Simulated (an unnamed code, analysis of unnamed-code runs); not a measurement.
## Charge-transition level of the Ni on the Ga site in GaP (r2SCAN)

Aim: the charge-transition level of the Ni on the Ga site in GaP, to be set beside the measurement. Set-up: r2SCAN, 64-site cell, r2SCAN lattice, 500 eV, k: the single point 1/4 1/4 1/4 then 2x2x2 shifted 0.5 0.5 0.5. The model is a cell of 64 host atoms with 1 Ga taken out and 1 Ni put in. The level is the Fermi energy at which two charge states have equal formation energy, after a correction for the images of the charge. A meta-GGA costs about twice a GGA and mends lattice constants and part of the gap.

Measured beforehand: (0/-1) level above the valence-band top: 0.62 eV, by photoconductivity photoresponse (value called somewhat questionable) (quoted in “Electronic structure of transition-atom impurities in GaP”, 1985, V. A. Singh and Alex Zunger, quoting earlier work (1982)). (-1/-2) level above the valence-band top: 1.55 eV, by photocapacitance (quoted in “Electronic structure of transition-atom impurities in GaP”, 1985, V. A. Singh and Alex Zunger, quoting earlier work (1981)). The calculation is set beside it at the end.

Program: the unnamed code. Level of theory: plane-wave PAW DFT, r2SCAN; relaxation of all atoms of a defect supercell. Results are calculated unless marked as measured.

## 1. The starting structure

The cell holds 64 atoms: 31 Ga, 32 P and 1 Ni. Its edges and angles: a = 10.901 Å, b = 10.901 Å, c = 10.901 Å, α = 90.0°, β = 90.0°, γ = 90.0°. It derives from GaP (space group F-43m). Nearest the centre at fractional (0.500, 0.500, 0.500): Ni57 at 0.00 Å, P16 at 2.36 Å, P38 at 2.36 Å, P23 at 2.36 Å, P61 at 2.36 Å, Ga34 at 3.85 Å, Ga19 at 3.85 Å, Ga12 at 3.85 Å.

The host's primitive cell comes from a first run (plane-wave PAW DFT, r2SCAN; relaxation of the host's cell and atoms): vectors of 3.854, 3.854 and 3.854 Å. That is 20.24 Å³ an atom. The supercell is built on it.

## 2. Relaxation, charge 0

Every later number rests on the structure around the defect, so the atoms are relaxed at the host's lattice first.

File relax0/input.yaml:

```yaml
relax:
  f_tol: 0.02
  max_steps: 80
  random_displacement: { amplitude: 0.05, seed: 445 }
crystal:
  lattice:
    - [10.901, 0.0, 0.0]
    - [0.0, 0.0, -10.901]
    - [0.0, 10.901, 0.0]
  atoms:
    - { symbol: Ga, position: [0.0, 0.0, 0.0] }
    - { symbol: Ga, position: [0.0, 0.25, 0.25] }
    - { symbol: Ga, position: [0.25, 0.0, 0.25] }
    - { symbol: Ga, position: [0.25, 0.25, 0.0] }
    - { symbol: P, position: [0.125, 0.125, 0.125] }
    - { symbol: P, position: [0.125, 0.375, 0.375] }
    - { symbol: P, position: [0.375, 0.125, 0.375] }
    - { symbol: P, position: [0.375, 0.375, 0.125] }
    - { symbol: Ga, position: [0.0, 0.0, 0.5] }
    - { symbol: Ga, position: [0.0, 0.25, 0.75] }
    - { symbol: Ga, position: [0.25, 0.0, 0.75] }
    - { symbol: Ga, position: [0.25, 0.25, 0.5] }
    - { symbol: P, position: [0.125, 0.125, 0.625] }
    - { symbol: P, position: [0.125, 0.375, 0.875] }
    - { symbol: P, position: [0.375, 0.125, 0.875] }
    - { symbol: P, position: [0.375, 0.375, 0.625] }
    - { symbol: Ga, position: [0.0, 0.5, 0.0] }
    - { symbol: Ga, position: [0.0, 0.75, 0.25] }
    - { symbol: Ga, position: [0.25, 0.5, 0.25] }
    - { symbol: Ga, position: [0.25, 0.75, 0.0] }
    - { symbol: P, position: [0.125, 0.625, 0.125] }
    - { symbol: P, position: [0.125, 0.875, 0.375] }
    - { symbol: P, position: [0.375, 0.625, 0.375] }
    - { symbol: P, position: [0.375, 0.875, 0.125] }
    - { symbol: Ga, position: [0.0, 0.5, 0.5] }
    - { symbol: Ga, position: [0.0, 0.75, 0.75] }
    - { symbol: Ga, position: [0.25, 0.5, 0.75] }
    - { symbol: Ga, position: [0.25, 0.75, 0.5] }
    - { symbol: P, position: [0.125, 0.625, 0.625] }
    - { symbol: P, position: [0.125, 0.875, 0.875] }
    - { symbol: P, position: [0.375, 0.625, 0.875] }
    - { symbol: P, position: [0.375, 0.875, 0.625] }
    - { symbol: Ga, position: [0.5, 0.0, 0.0] }
    - { symbol: Ga, position: [0.5, 0.25, 0.25] }
    - { symbol: Ga, position: [0.75, 0.0, 0.25] }
    - { symbol: Ga, position: [0.75, 0.25, 0.0] }
    - { symbol: P, position: [0.625, 0.125, 0.125] }
    - { symbol: P, position: [0.625, 0.375, 0.375] }
    - { symbol: P, position: [0.875, 0.125, 0.375] }
    - { symbol: P, position: [0.875, 0.375, 0.125] }
    - { symbol: Ga, position: [0.5, 0.0, 0.5] }
    - { symbol: Ga, position: [0.5, 0.25, 0.75] }
    - { symbol: Ga, position: [0.75, 0.0, 0.75] }
    - { symbol: Ga, position: [0.75, 0.25, 0.5] }
    - { symbol: P, position: [0.625, 0.125, 0.625] }
    - { symbol: P, position: [0.625, 0.375, 0.875] }
    - { symbol: P, position: [0.875, 0.125, 0.875] }
    - { symbol: P, position: [0.875, 0.375, 0.625] }
    - { symbol: Ga, position: [0.5, 0.5, 0.0] }
    - { symbol: Ga, position: [0.5, 0.75, 0.25] }
    - { symbol: Ga, position: [0.75, 0.5, 0.25] }
    - { symbol: Ga, position: [0.75, 0.75, 0.0] }
    - { symbol: P, position: [0.625, 0.625, 0.125] }
    - { symbol: P, position: [0.625, 0.875, 0.375] }
    - { symbol: P, position: [0.875, 0.625, 0.375] }
    - { symbol: P, position: [0.875, 0.875, 0.125] }
    - { symbol: Ni, position: [0.5, 0.5, 0.5], spin: 3.0 }
    - { symbol: Ga, position: [0.5, 0.75, 0.75] }
    - { symbol: Ga, position: [0.75, 0.5, 0.75] }
    - { symbol: Ga, position: [0.75, 0.75, 0.5] }
    - { symbol: P, position: [0.625, 0.625, 0.625] }
    - { symbol: P, position: [0.625, 0.875, 0.875] }
    - { symbol: P, position: [0.875, 0.625, 0.875] }
    - { symbol: P, position: [0.875, 0.875, 0.625] }
  host:
    repeats: [2, 2, 2]
    atoms:
      - { symbol: Ga, position: [0.0, 0.0, 0.0] }
      - { symbol: Ga, position: [0.0, 0.5, 0.5] }
      # ... 6 more atoms of the perfect host
basis:
  ecutwfc: 500
  xc_grid: 2
hamiltonian:
  xc: r2scan
kpoints:
  mp_grid: { grid: [1, 1, 1], shift: [0.25, 0.25, 0.25] }
magnetization:
  spin_polarized: true
  initial_magnetization: 3
  spin_locking: { lock_magnetization: hard }
scf:
  occupations: { method: fermi_dirac, width: 0.01 }
  max_iter: 120
output:
  forces: true
  charged_corrections:
    epsilon: 10.68
    static_epsilon: 12.72
    defect_position: [0.5, 0.5, 0.5]
checkpoint:
  write: "../relax0.run"
  compress: false
  write_wavefunctions: true
  write_every: 100000
```

Started as:

```bash
> dft run input.yaml --threads 32 --pin off --max-ram 84787MiB --backend cuda --events-out ev --progress --plain --runs-dir out --max-vram 78GiB
```

Numbers of over 12 decimals in the logs are rounded to 6 here.

Log:

```text
[... repeated set-up lines and file paths are left out, and long positions are rounded to six places ...]
Warning: where an SCF of this run starts from atoms to list the orders of its open shells, Ni (site 56, from 0) starts with 2.00 μB on its 3d shell, in the place of the 3.00 μB that the deck gives it: its open shells can hold no more by Hund's first rule. [...]
Warning: This run holds its total moment fixed (magnetization.spin_locking.lock_magnetization: hard) and mixes its density by anderson or broyden (scf.mixing.algorithm, typed or taken by auto). [...]
Engine: dft, aarch64-unknown-linux-gnu
Pseudopotentials: kind: paw
Pseudopotential: Ga, paw, valence charge 13, recommended cutoff 500 eV (meta_gga), Ga.paw
Pseudopotential: P, paw, valence charge 5, recommended cutoff 500 eV (meta_gga), P.paw
Pseudopotential: Ni, paw, valence charge 18, recommended cutoff 500 eV (meta_gga), Ni.paw
Functional definition: r2SCAN
  parameter k0 = 0.174
  parameter k1 = 0.065
  parameter a1 = 4.9479
  exchange = r2scan_x(k0 = k0, k1 = k1, a1 = a1)
  correlation = r2scan_c
[...]
Crystal: 64 atoms, lattice volume = 1295.385 Å³
Basis set: ecut = 500 eV, 32987 PW (Γ), exchange–correlation on 160×160×160 points (8 copies of the dense FFT grid, shifted against one another)
Bands: 356, of which v1, the nominal top of the filled ones, is band 291 counted from 1 (290 counted from 0)
Symmetry: 1 space group operations
k-points: 1
Non-local potential: Ga, projectors of the file, l = 0: 2, l = 1: 2, l = 2: 3, l = 3: 1
Non-local potential: P, projectors of the file, l = 0: 2, l = 1: 2, l = 2: 2
Non-local potential: Ni, projectors of the file, l = 0: 3, l = 1: 2, l = 2: 3, l = 3: 1
PAW form: soft (Blöchl's): semilocal exchange-correlation on the pseudo side does not see the compensation charge
PAW frozen core: Ga, regenerated for the run's functional (the file was generated under x = pbe(κ = 0.804, μ = 0.219515), c = pbe(β = 0.066725))
PAW frozen core: P, regenerated for the run's functional (the file was generated under x = pbe(κ = 0.804, μ = 0.219515), c = pbe(β = 0.066725))
PAW frozen core: Ni, regenerated for the run's functional (the file was generated under x = pbe(κ = 0.804, μ = 0.219515), c = pbe(β = 0.066725))
PAW one-centre angular grid: Ga, 590 points (default); XC on 160 Gauss nodes
PAW one-centre angular grid: P, 302 points (default); XC on 160 Gauss nodes
PAW one-centre angular grid: Ni, 590 points (default); XC on 160 Gauss nodes
Initial density: superposition of atomic densities (chi_scale 0.1, normalization cell)
Starting moments: Σ|m| = 3 μB on 1 of 64 sites
Initial wavefunctions: pseudopotential atomic-orbital guess
[...]
Functional: x = r2scan, c = r2scan; τ floored in thin density (d = 2e-4 eV/Å³)
SCF iter   1: F=—  HF=-147668.198011 eV  |Δ(HF+E_count)|=         —  Δρ=2.32e-2 (↑2.29e-2 ↓2.32e-2)  dr2=2.61e1  dr2_τ=1.21e-1  dr2_m=1.84e-1  M=3.000 μB ∫|m|=3.007 μB  Hψ=2905
preconditioner: auto → Resta (q_TF=auto, 2.387 Å⁻¹)  ε∞=4.1  [insulator: Δε(μ)=0.615 eV  Ē_g=13.943 eV  σ=0.010 eV  W_gap=1.00  n_scr=304 (ndim 8)  ℏωp=24.7 eV  f_vac=0.000  D(μ)=0.00/eV (n_scr^D=0)  ε∞_Penn≈4.1]
spin=Collinear: Resta preconditioning applied to the charge; magnetization (m = ρ↑ − ρ↓) channel mixes plain (no charge-response kernel on spin).
SCF iter   2: F=—  HF=-147666.952454 eV  |Δ(HF+E_count)|=    1.25e0  Δρ=1.76e-2 (↑1.71e-2 ↓1.76e-2)  dr2=1.34e1  dr2_τ=1.56e-2  dr2_m=8.64e-2  M=3.000 μB ∫|m|=3.042 μB  Hψ=831  κ⁻¹=1.0e0(r=1)
[...]
SCF iter  13: F=-147667.688958 eV  HF=-147667.688959 eV  |Δ(HF+E_count)|=   2.74e-6  Δρ=9.38e-6 (↑5.14e-6 ↓9.38e-6)  dr2=2.08e-6  dr2_τ=6.69e-9  dr2_m=7.79e-8  M=3.000 μB ∫|m|=3.154 μB  Hψ=2376
SCF 1 converged in 13 iterations: F = -147667.688958 eV  dr2 = 2.08e-6
  greatest PAW one-centre occupation: 1.002 electrons in one spin orbital (limit 2), on the Ni atom at site 56 (counted from 0), in its partial waves of l = 1
relax step   1: F+E_penalty+E_count = -147667.68895821 eV  Δ(F+E_penalty+E_count) = +0.000e0 eV  max|allowed force component| = 1.023e0 eV/Å  Δτ_max = 0.0000 Å  (13 SCF iters, dr2 threshold 1.00e-5 eV, accepted)
[... the SCF cycles and remarks between the steps are left out from here to the last step ...]
relax step   2: F+E_penalty+E_count = -147668.60689707 eV  Δ(F+E_penalty+E_count) = -9.179e-1 eV  max|allowed force component| = 3.655e-1 eV/Å  Δτ_max = 0.0745 Å  (10 SCF iters, dr2 threshold 6.54e-5 eV, accepted)
relax step   3: F+E_penalty+E_count = -147668.73398581 eV  Δ(F+E_penalty+E_count) = -1.271e-1 eV  max|allowed force component| = 6.949e-2 eV/Å  Δτ_max = 0.0406 Å  (11 SCF iters, dr2 threshold 8.35e-6 eV, accepted)
relax step   4: F+E_penalty+E_count = -147668.73899659 eV  Δ(F+E_penalty+E_count) = -5.011e-3 eV  max|allowed force component| = 3.537e-2 eV/Å  Δτ_max = 0.0208 Å  (12 SCF iters, accepted)
relax step   5: F+E_penalty+E_count = -147668.73359206 eV  Δ(F+E_penalty+E_count) = +5.405e-3 eV  max|allowed force component| = 9.458e-2 eV/Å  Δτ_max = 0.0381 Å  (13 SCF iters, rejected (line search))
[...]
SCF iter  13: F=-147668.740597 eV  HF=-147668.740597 eV  |Δ(HF+E_count)|=   1.36e-8  Δρ=1.41e-6 (↑1.54e-7 ↓1.41e-6)  dr2=3.55e-8  dr2_τ=5.76e-11  dr2_m=4.81e-9  M=3.000 μB ∫|m|=3.150 μB  Hψ=2123
SCF 6 converged in 13 iterations: F = -147668.740597 eV  dr2 = 3.55e-8
relax step   6: F+E_penalty+E_count = -147668.74059671 eV  Δ(F+E_penalty+E_count) = -1.600e-3 eV  max|allowed force component| = 6.365e-3 eV/Å  Δτ_max = 0.0134 Å  (13 SCF iters, accepted)
[...]
NSCF: frozen V_eff on 1 k-points
the band table was solved once a step of the walk had ended and its energy, with any forces and stress, was formed, with the checks that follow a solve (3112 applications of the Hamiltonian). They found nothing against the state; [...]
[...]
iter 1 solved again at ethr=1.00e-12 eV; its pass at ethr=3.10e-3 eV (dr2=8.94e-10 eV) is discarded
SCF iter   1: F=—  HF=-147668.740597 eV  |Δ(HF+E_count)|=         —  Δρ=4.94e-7 (↑8.21e-8 ↓4.94e-7)  dr2=3.84e-9  dr2_τ=4.66e-12  dr2_m=7.28e-10  M=3.000 μB ∫|m|=3.150 μB  Hψ=2655
[...]
SCF iter   2: F=-147668.740597 eV  HF=-147668.740597 eV  |Δ(HF+E_count)|=  2.33e-10  Δρ=4.32e-7 (↑1.38e-7 ↓4.32e-7)  dr2=6.09e-9  dr2_τ=1.98e-11  dr2_m=2.92e-10  M=3.000 μB ∫|m|=3.150 μB  Hψ=2059
SCF 7 converged in 2 iterations: F = -147668.740597 eV  dr2 = 6.09e-9
[...]
NSCF: frozen V_eff on 1 k-points
the band table was solved once a step of the walk had ended and its energy, with any forces and stress, was formed, with the checks that follow a solve (2394 applications of the Hamiltonian). They found nothing against the state; [...]
SCF converged after 2 iterations
Stability not checked: this state was not tested for a lower state beside it, because the mixer in use, unlike msr1, does not test its closes by its own steps (another_mixer; see scf.mixing.algorithm and scf.lower_state_search)
Magnetization: 3.0000 μB (292.0000 up, 289.0000 down)
Absolute magnetization: 3.1536 μB (∫|ρ↑−ρ↓|, with the PAW one-centre terms)
Spin contamination: 0.0148 ħ² per cell (⟨S²⟩ above its minimum at these occupations)
Per-site moments (μB) at R_I (Å): [(0.000950122, 0.972693), (0.000145383, 0.972688), (0.0001469, 0.972832), [... 6 left out ...]
Free energy (F): -147668.740597 eV
Harris-Foulkes:  -147668.740597 eV  (|F-HF|=3.67e-9)
Internal energy: -147668.740597 eV  (E = F + TS)
E sigma→0 (E₀):  -147668.740597 eV
Fermi energy:    7.048839 (↑ 7.947489, ↓ 6.903257) eV
--- Per-component energies (eV) ---
  E_band       = -2612.507687
  E_kinetic    = 6092.976645
  E_local      = -73717.648888  (includes V_loc(G=0)·N_el)
  E_nonlocal   = 14943.979173
  E_hartree    = 33951.475163
  E_xc         = -3884.239280
  E_vxc        = -4046.934649  (∫ρ·V_xc dr)
  E_paw        = -82191.396914  (= ΣΔE_a)
  E_vpaw       = -13985.855922  (= ΣTr[D̂ρ^β])
  E_aug_tail   = -0.001056  (compensation charges beyond the density's cutoff)
  E_vtau       = 198.020115  (kinetic-family band-sum trace: ∫τ·v_τ [+ j·A + Jᵃ·Aᵃ] dr)
  E_ewald      = -42840.433257
  E_core_change = -23.452183  (= ΣΔE_core)
  E_smearing   = -0.000000  (= −TS)
  E_closure    = 0.000000  (closes the sum)
  Σ components = -147668.740597   (vs F -147668.740597, Δ=0.00e0)
--- Forces (eV/Å), atoms counted from 1 ---
  atom   1  Ga     0.00091827     0.00104603     0.00020885
  atom   2  Ga     0.00150357     0.00021326    -0.00140753
  [... 4 atoms left out ...]
  [... 58 more lines of this table ...]
  max |Σ_I F_I| component: 1.02e-3 eV/Å
--- Band table (eV) ---
  k-point 0 ↑: bands = ["-101.6539", "-60.6669", "-60.4765", "-60.4760", "-8.2329", "-8.2321", "-8.2320", "-8.2244", "-8.2202", "-8.2202", [... rest cut ...]
  k-point 0 ↓: bands = ["-99.6227", "-58.5617", "-58.5571", "-58.5569", "-8.2305", "-8.2287", "-8.2286", "-8.2187", "-8.2162", "-8.2162", [... rest cut ...]
--- Relaxed structure (6 steps of the walk, 5 accepted, 0 SCFs on fresh bases) ---
  F+E_penalty+E_count = -147668.74059671 eV   max|allowed force component| = 6.365e-3 eV/Å
  atoms:
    - { symbol: Ga, position: [0.000276, -0.000204, 8.397237694182036e-5] }
    - { symbol: Ga, position: [0.000759, 0.250096, 0.250466] }
    [... 4 atoms left out ...]
  [... 58 more lines of this table ...]
```

Wall time 16 s (1 × NVIDIA GB200 with 32 threads of Arm Neoverse V2, shared host); peak memory 2.7 GiB; 52 s of CPU time.

Relaxation path:

```
step  energy less that of the first step (eV)  largest force component (eV/Å)
   1                                   0.0000                          1.0229
   2                                  -0.9179                          0.3655
   3                                  -1.0450                          0.0695
   4                                  -1.0500                          0.0354
   5                                  -1.0446                          0.0946
   6                                  -1.0516                          0.0064
```

Relaxation step 5 was tried and not accepted.

The atoms that moved most (Å, from the sites as typed, ahead of the random displacement, the mean shift of all atoms taken out):

```csv
atom,dx,dy,dz,length
P61,-0.080,-0.080,0.080,0.139
P23,0.051,0.051,0.040,0.083
P38,-0.040,0.051,-0.051,0.082
P16,0.051,-0.039,-0.051,0.082
Ga59,-0.029,-0.029,-0.008,0.042
Ga58,0.008,-0.029,0.029,0.042
Ga60,-0.029,0.008,0.029,0.042
Ni57,-0.022,-0.022,0.023,0.039
```

Neighbours of Ni57 at the end:

```csv
atom,distance (Å)
P61,2.261
P38,2.265
P23,2.266
P16,2.266
Ga12,3.793
Ga34,3.793
Ga19,3.794
Ga51,3.834
Ga42,3.834
Ga44,3.834
Ga28,3.834
Ga27,3.835
Ga50,3.835
Ga59,3.845
Ga58,3.845
Ga60,3.846
```

Numbers from this step:

* free energy: -147668.7406 eV
* total moment: 3 μB
* integral of the absolute spin density: 3.154 μB
* spin contamination: 0.01478

The relaxation ends 16 meV an atom lower than the displaced start, with a largest force component of 0.0064 eV/Å.

(Part 1 of 2 ends here.)

[Logs are printed without paths, hosts, clocks, repeated set-up lines and the standing remarks that a program may print on its own settings, such as how far it seeks lower states.]

[Hosts, paths, dates, database ids (printed as entryN), source tags and the programs' standing remarks are cut or masked in the printed files.]

[For some hosts the program warned that the k-mesh of the response run may be too coarse for force constants and the static dielectric constant; such warnings are not shown here.]
